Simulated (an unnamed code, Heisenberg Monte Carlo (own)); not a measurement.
# HfFe2: the spin model worked by hand

Task: from a short table of exchange couplings for HfFe2, derive the molecular field and what follows from it.

Main program and level: unnamed code; PBEsol; plane-wave spin-polarised DFT, collinear, default PAW files, exchange couplings from one run's states.

In doubt: warnings of the run leave room for a lower electronic state (unnamed code), so energies may not be the lowest and differences between runs may mislead; couplings from runs with rigid moments are approximate, which bears on exchange couplings and what follows from them.

## Step 1: Set-up

It takes space group Fd-3m (No. 227, cubic). Conventional cell: a = 7.019 Å, b = 7.019 Å, c = 7.019 Å, α = 90.00°, β = 90.00°, γ = 90.00°. Hf has 12 Fe at 2.91 Å and 4 Hf at 3.04 Å nearest. Nearest to Fe lie 6 Fe at 2.48 Å and 6 Hf at 2.91 Å. Farther neighbours are not listed.

## Step 2: The couplings

input.yaml

```yaml
crystal:
  lattice:
    - [0.0, 3.5094110493, 3.5094110493]
    - [3.5094110493, 0.0, 3.5094110493]
    - [3.5094110493, 3.5094110493, 0.0]
  atoms:
    - { symbol: Hf, position: [0.0, 0.0, 0.0] }
    - { symbol: Hf, position: [0.25, 0.25, 0.25] }
    - { symbol: Fe, position: [0.625, 0.625, 0.625], spin: 1.9 }
    - { symbol: Fe, position: [0.125, 0.625, 0.625], spin: 1.9 }
    - { symbol: Fe, position: [0.625, 0.125, 0.625], spin: 1.9 }
    - { symbol: Fe, position: [0.625, 0.625, 0.125], spin: 1.9 }
magnetization:
  spin_polarized: true
kpoints:
  mp_grid: { grid: [10, 10, 10] }
  band_path:
    path:
      - [0.0, 0.0, 0.0]
      - [0.5, 0.0, 0.5]
      - [0.625, 0.25, 0.625]
      - [0.375, 0.375, 0.75]
      - [0.0, 0.0, 0.0]
      - [0.5, 0.5, 0.5]
      - [0.5, 0.25, 0.75]
    npoints: 11
hamiltonian:
  xc: pbesol
scf:
  occupations: { method: fermi_dirac, width: 0.1 }
  lower_state_search: "off"
output:
  write_bands: true
  eigenstates:
    nscf_kmesh: { grid: [10, 10, 10] }
    top_band: c116
    exchange_couplings: { magnetic: [{ species: Fe }] }
checkpoint:
  read: ground.run
```

Started as:

```sh
$ dft run input.yaml --threads 4 --pin off --max-ram 8192MiB --backend cpu --events-out ev --progress --plain --runs-dir out
```

Numbers of over 12 decimals in the logs are rounded to 6 here.

The program printed:

```text
[...]
k-point 0 ↑: bands = [... 54 lower, 18.6717, 18.6717, 18.6717, 18.6717, 19.4640, 19.4640, 19.4640, 20.1219, ... 13 higher]
  k-point 1 ↑: bands = [... 54 lower, 18.6656, 18.6672, 18.9483, 18.9483, 19.3237, 19.4483, 19.4483, 20.1219, ... 13 higher]
  k-point 2 ↑: bands = [... 54 lower, 18.6742, 18.6742, 18.8601, 19.0227, 19.0227, 19.7209, 19.7209, 19.8812, ... 13 higher]
  k-point 46 ↓: bands = [... 54 lower, 19.3712, 19.3712, 20.2204, 20.2204, 20.9968, 20.9968, 21.2499, 21.2499, ... 13 higher]
[key lines of the parts left out:]
SCF converged after 2 iterations
Magnetization: 6.3704 μB (61.1852 up, 54.8148 down)
Free energy (F): -48993.575722 eV
Fermi energy:    19.901687 eV
```

It took 41 min on 4 threads of Arm Neoverse V2, shared host; peak memory 4.2 GiB; 2.7 h of CPU time.

This run about the ferromagnetic state, at constrained moments, gave the couplings below. The convention is E = −Σ J_ij e_i·e_j over ordered pairs of unit vectors, so every pair counts twice and J > 0 favours parallel moments. The Fe atoms that carry the moments see the same couplings, so one of them stands for all; s is +1 for neighbours whose moment is parallel in this state and −1 for opposed ones.

```csv
distance (Å),neighbours z,s,J (meV)
2.48,6,+1,22.1
4.30,12,+1,-0.831
4.96,6,+1,4.53
4.96,6,+1,-1.32
```

Shells beyond 4.96 Å are left out: from this cut on the running sum stays, over the next shells, within 2.5 % of the sum out to 7.4 Å, so closeness to the program's value is partly built in; the exercise shows the formula.

## Step 3: The molecular field

In mean field each spin sees h = 2 J₀ m along its own direction, with J₀ = Σ z s J (the 2 comes from counting each pair twice). For classical unit spins m = coth x − 1/x with x = h/k_BT, which is x/3 for small x, so order sets in at k_BT = 2 J₀/3.

| distance (Å) | z × s × J | term (meV) | running J₀ (meV) | 2 J₀/3k_B (K) |
| --- | --- | --- | --- | --- |
| 2.48 | 6 × (+1) × (22.1) | 133 | 133 | 1026 |
| 4.30 | 12 × (+1) × (-0.831) | -9.97 | 123 | 949 |
| 4.96 | 6 × (+1) × (4.53) | 27.2 | 150 | 1159 |
| 4.96 | 6 × (+1) × (-1.32) | -7.92 | 142 | 1098 |

With k_B = 0.08617 meV/K: T = 2 × 141.9 / (3 × 0.08617) = 1098 K. The program, summing all shells, gives 1096 K.

## Step 4: A check against total energies

The energy of a collinear order is −Σ z s J a spin, with the signs s of that order. Summed by program over every pair out to 7.4 Å, against the free energies of self-consistent runs at a smearing of 0.1 eV (meV a magnetic atom, above «ferro ++++»; q in fractions of the reciprocal vectors of the smallest cell):

| typed order | from the couplings | self-consistent | largest moment (μB) |
| --- | --- | --- | --- |
| antiferro q=(0,1/2,1/2) +−+−+−+− | 101 | 109 | 1.44 |
| antiferro q=(0,1/2,1/2) +−+−+−−+ | 148 | 135 | 1.48 |
| antiferro ++−− | 163 | 143 | 1.05 |

## Step 5: Summary of results

- J₀ from the table: 142 meV
- mean-field temperature by hand: 1098 K
- mean-field temperature of the program: 1096 K

**Reading.** The table gives J₀ = 142 meV and a mean-field temperature of 1098 K, 0.19 % from the program's value. Summed by distance, the neighbours at 2.48 Å support the order most, with 133 meV. The negative terms, 2 of 4, work against the order and lower J₀ by 17.9 meV together. The couplings miss the energies of the other orders by up to 14 %; leaving out the last 1 Å of pairs moves the sums by up to 1.38 meV. Fluctuations lower the estimate: 691 K by Tyablikov, 715 K by Monte Carlo (own code), smoothed heat-capacity peak and 780 K by its susceptibility peak, against 1096 K in mean field.

What this leaves open: In sibling runs with other settings (the kind of rotation; 1 of 1 at rigid moments) this order has 1028 K in mean field. This exercise is set only for crystals whose listed pairs give the program's mean-field value within 4 %, so that agreement is no test of the method. Temperatures are for classical spins of fixed length. The cell is a computed entry of a database, at its computed volume; whether it is the phase that this substance takes at low temperature was not checked, so the results belong to this structure alone. The program's own search for lower states was off in the run that this rests on.

[Logs and program files are shortened in this print: banners, set-up blocks, solver, clock and traceback lines can be left out without a mark of their own.]

[Logs are printed without paths, hosts, clocks, repeated set-up lines and the standing remarks that a program may print on its own settings, such as how far it seeks lower states.]

[Hosts, paths, dates, database ids (printed as entryN), source tags and the programs' standing remarks are cut or masked in the printed files.]

[Where a cell is said to come from a database of computed structures, the database is the Materials Project.]
